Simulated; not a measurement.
# The hydrogen interstitial H_i (antibonding, by N) in GaN (F-43m) at charge +1, part 2 of 2

Aim: the structure, spin and electronic states of H_i (antibonding, by N) in GaN (F-43m) with charge +1. The model is a cell of 54 host atoms with 1 H put in.

Plane-wave PAW DFT, r2SCAN and HSE06; relaxation and single points of a defect supercell at fixed charge in a uniform background.

So far: The structure; Relaxation, r2SCAN.

**3. Single point on the relaxed structure**

Level of this step: plane-wave PAW DFT, r2SCAN; single point of a supercell at fixed charge in a uniform background; PAW set soft_1.

This run also reports how far each state near the gap is spread.

Contents of qp1.semi/input.yaml:

```yaml
crystal:
  checkpoint: "../qp1.relax.run"
  host: checkpoint
total_charge: 1
basis:
  ecutwfc: 500
  xc_grid: 2
hamiltonian:
  xc: r2scan
  pseudopotentials: { kind: paw, paw: { folder: soft_1 } }
kpoints:
  mp_grid: { grid: [2, 2, 2], shift: [0.5, 0.5, 0.5] }
scf:
  occupations: { method: fixed }
  max_iter: 80
output:
  forces: true
  charged_corrections:
    epsilon: 6.0
    static_epsilon: 10.56
    defect_position: [0.460735, 0.284462, 0.460735]
  eigenvalues: true
  eigenstates: { localisation: true }
checkpoint:
  read: "../qp1.relax.run"
  write: "../qp1.semi.run"
  compress: false
  write_wavefunctions: false
  write_every: 100000
```

Launch:

```console
dft run input.yaml --threads 32 --pin off --max-ram 84787MiB --backend cuda --events-out ev --progress --plain --runs-dir out --max-vram 78GiB
```

Numbers of over 12 decimals in the logs are rounded to 6 here.

Output:

```text
[...]
crystal.checkpoint: the structure is that of <dir>, a `relax` run, at its step 6: its result, under r2scan at a charge of 1 e; 55 atoms read, 0 with a starting moment; crystal.structure_sha256 for this input is
[...]
device memory: the entry about to start is reckoned to put 10.9 GiB on a device that reports 161.2 GiB free (of which the cap on the GPU budget leaves the run 78.0 GiB)
GPU FFT provider: cuFFT
GPU libraries: cuBLAS 13.8.1, cuFFT 12.4.0, cuSOLVER 12.3.2
GPU matrix products: emulated (plane waves: as basis.precision tells), large ones in fixed point in workspaces of 1.00 GiB
Crystal: 55 atoms, lattice volume = 614.353 Å³
Basis set: ecut = 500 eV, 15593 PW (Γ), exchange–correlation on 144×144×144 points (8 copies of the dense FFT grid, shifted against one another)
Bands: 298, of which v1, the nominal top of the filled ones, is band 243 counted from 1 (242 counted from 0)
Symmetry: 1 space group operations
[...]
k-points: 4 of 8 (time reversal used)
[...]
Stability of the state it starts from, as read at its close in the unpolarized treatment: not read negative (Ritz values of 1 − χ₀K, real part plus size of imaginary part, from 0.97 to 1.4, by its mixing steps under no symmetry)
[...]
GPU buffer pool allocated for 373248 grid points (all kernels)
GPU transforms: local potential and band sums: pruned to the plane-wave sphere, on 72×72×72
[...]
SCF iter   1: F=—  HF=-112787.698427 eV  |Δ(HF+E_count)|=         —  Δρ=7.28e-7  dr2=3.48e-9  dr2_τ=3.13e-10  Hψ=2933
[...]
SCF iter   2: F=-112787.698427 eV  HF=-112787.698427 eV  |Δ(HF+E_count)|=   1.40e-9  Δρ=4.98e-7  dr2=1.66e-9  dr2_τ=3.33e-11  Hψ=2200
SCF 1 converged in 2 iterations: F = -112787.698427 eV  dr2 = 1.66e-9
[...]
SCF converged after 2 iterations
Free energy (F): -112787.698427 eV
[...]
Internal energy: -112787.698427 eV  (E = F + TS)
E sigma→0 (E₀):  -112787.698427 eV
Fermi energy:    9.390308 eV
[...]
--- Forces (eV/Å), atoms counted from 1 ---
  atom   1  Ga     0.00003384    -0.00047520     0.00014537
  atom   2  N      0.00004152     0.00017974     0.00009446
  [... 4 atoms left out ...]
  [... 49 more lines of this table ...]
  max |Σ_I F_I| component: 6.73e-3 eV/Å
--- Charged-cell corrections in eV (Makov–Payne, q = +1.000 e, ε = 6.000 of the electrons, 10.560 with the ions) ---
[...]
E_corr1          = +0.407697  (monopole, q²α_M/2εL)
  F Makov-Payne    = n/a  (the rows are of the electrons' constant alone; dft place-levels tells what screens the charge)
[...]
--- Band table (eV) ---
[...]
```

It took 2.5 s on 1 × NVIDIA GB200 with 32 threads of Arm Neoverse V2, shared host; peak memory 1.7 GiB.

From eigenstates.tsv, first k-point; energies on the run's zero. The participation number counts the atoms that a state is spread over, of 55; bands count from 0.

| spin | band | energy (eV) | occupation | participation | largest share on | share |
| --- | --- | --- | --- | --- | --- | --- |
| both | 237 | 8.682 | 2.00 | 31.5 | N2 | 0.06 |
| both | 238 | 8.694 | 2.00 | 32.8 | N18 | 0.04 |
| both | 239 | 8.911 | 2.00 | 35.1 | N54 | 0.04 |
| both | 240 | 8.924 | 2.00 | 36.5 | N2 | 0.04 |
| both | 241 | 9.368 | 2.00 | 32.0 | N6 | 0.05 |
| both | 242 | 9.390 | 2.00 | 34.0 | N42 | 0.04 |
| both | 243 | 12.263 | 0.00 | 53.6 | Ga33 | 0.03 |
| both | 244 | 13.824 | 0.00 | 21.5 | Ga33 | 0.15 |
| both | 245 | 14.011 | 0.00 | 50.9 | Ga27 | 0.04 |
| both | 246 | 14.120 | 0.00 | 50.3 | Ga7 | 0.03 |
| both | 247 | 14.141 | 0.00 | 50.9 | Ga33 | 0.03 |

Under r2SCAN at the first k-point of a 2×2×2 shifted mesh, the highest filled state is spread over 34 of 55 atoms, and the lowest empty one, 2.87 eV above it, is spread over 54 of 55 atoms.

**4. Levels and charges at this geometry, HSE06**

Exact exchange opens the gap and lessens the self-interaction that spreads bound carriers; this run is a single point, since a relaxation would cost many times more. This run also reports how far each state near the gap is spread.

qp1.hybm/input.yaml, as its differences from qp1.semi/input.yaml of step 3:

```diff
@@ -5,6 +5,6 @@
 basis:
-  ecutwfc: 500
+  ecutwfc: 420
   xc_grid: 2
 hamiltonian:
-  xc: r2scan
+  xc: hse06
   pseudopotentials: { kind: paw, paw: { folder: soft_1 } }
@@ -24,4 +24,3 @@
 checkpoint:
-  read: "../qp1.relax.run"
-  write: "../qp1.semi.run"
+  write: "../qp1.hybm.run"
   compress: false
```

Output:

```text
[...]
davidson cushion auto → on  (no smearing: the cushion is to keep the highest requested band from converging to the state above it; pin scf.eigensolver.cushion to override)
[...]
Crystal: 55 atoms, lattice volume = 614.353 Å³
Basis set: ecut = 420 eV, 12039 PW (Γ), exchange–correlation on 128×128×128 points (8 copies of the dense FFT grid, shifted against one another)
Bands: 298, of which v1, the nominal top of the filled ones, is band 243 counted from 1 (242 counted from 0)
Symmetry: 1 space group operations
[...]
k-points: 4 of 8 (time reversal used)
[...]
SCF iter   1: F=—  HF=-112578.746815 eV  |Δ(HF+E_count)|=         —  Δρ=1.21e-1  dr2=7.41e1  Hψ=3536
[...]
SCF iter   2: F=—  HF=-112562.685646 eV  |Δ(HF+E_count)|=    1.61e1  Δρ=6.29e-2  dr2=1.54e1  Hψ=3202
[...]
SCF 3 converged in 5 iterations: F = -112572.118430 eV  dr2 = 2.90e-8
[...]
hybrid outer 2: dexx = +1.632e-5 eV, tail = 6.00e-7 eV, Δε = 4.38e-3 eV (about 1.25e-4 eV left of the loop's levels), ΔF = 3.04e-3 eV/Å (tail 8.11e-4)
hybrid SCF converged: 2 outer / 12 inner (+8 warm-up), last move |dexx| = 1.63e-5 eV, tail = 6.00e-7 eV
Stability not checked: this state was not tested for a lower state beside it, because the functional holds exact exchange (a hybrid, or Hartree-Fock), whose exchange loop this test does not read (fock_operator; see scf.lower_state_search)
Free energy (F): -112572.118425 eV
[...]
Internal energy: -112572.118425 eV  (E = F + TS)
E sigma→0 (E₀):  -112572.118425 eV
Fermi energy:    8.827757 eV
[...]
--- Forces (eV/Å), atoms counted from 1 ---
  atom   1  Ga    -0.00098169    -0.00227808    -0.00086444
  atom   2  N      0.00195996     0.00346734     0.00192798
  [... 4 atoms left out ...]
  [... 49 more lines of this table ...]
  max |Σ_I F_I| component: 1.87e-4 eV/Å
[...]
E_corr1          = +0.407697  (monopole, q²α_M/2εL)
[...]
--- Band table (eV) ---
[...]
```

Wall time 18 s (1 × NVIDIA GB200 with 32 threads); peak memory 3.3 GiB; 85 s of CPU time.

Under HSE06 at a 2×2×2 shifted mesh the largest force component on this structure is 0.02 eV/Å.

Under HSE06 at the first k-point of a 2×2×2 shifted mesh, the highest filled state is spread over 34 of 55 atoms, and the lowest empty one, 3.69 eV above it, is spread over 54 of 55 atoms.

From the caveats of place-levels on the HSE06 run of this state at a 2×2×2 shifted mesh, each cut to its opening words:

- charge +1: how wide its charge is, is not read beside other atoms or cores, and a band state would take no correction

**5. Summary of results**

- charge: +1
- total moment: none, the run has no spin polarisation
- energy gained in the first finished relaxation of this state as set up: 2.65 eV, from the start as set up
- largest displacement from the places given at the start (r2SCAN): 0.15 Å
- neighbours of H55 (r2SCAN): N 1.03, Ga 2.06, Ga 2.06, Ga 2.06, N 2.32, N 2.32, N 2.32 Å
- correction by place-levels, image charge and alignment (HSE06): 0.27 eV
- highest filled state at the first k-point (r2SCAN, 2×2×2 shifted mesh): spread over 34 of 55 atoms
- lowest empty state at the first k-point (r2SCAN, 2×2×2 shifted mesh): 2.87 eV above it, spread over 54 of 55 atoms
- highest filled state at the first k-point (HSE06, 2×2×2 shifted mesh): spread over 34 of 55 atoms
- lowest empty state at the first k-point (HSE06, 2×2×2 shifted mesh): 3.69 eV above it, spread over 54 of 55 atoms

What this shows: At charge +1 the cell relaxes by 2.65 eV from its start (a figure that depends in part on that start) in its first finished relaxation; after the last one (r2SCAN) atoms stand up to 0.15 Å from the places given at the start; at the first k-point (r2SCAN, 2×2×2 shifted mesh) the highest filled state is spread over 34 of 55 atoms and the lowest empty one lies 2.87 eV above it. place-levels (HSE06) holds charge +1 at 0 μB, and puts (+1/0) at 3.10 eV (with band filling) above the valence top, with a gap of 3.00 eV. The energy fell by 2.649 eV from the randomly displaced start; against the sites as typed, H55 ends farthest off, by 0.15 Å, once the mean shift is taken out. What this leaves open (r2SCAN results): r2SCAN makes the gap too small and tends to spread out bound carriers.

[Logs are printed without paths, hosts, clocks, repeated set-up lines and the standing remarks that a program may print on its own settings, such as how far it seeks lower states.]

[Hosts, paths, dates, database ids (printed as entryN), source tags and the programs' standing remarks are cut or masked in the printed files.]

[A defect's name tells the site on which it was built; relaxed atoms can leave that site.]

[For some hosts the program warned that the k-mesh of the response run may be too coarse for force constants and the static dielectric constant; such warnings are not shown here.]
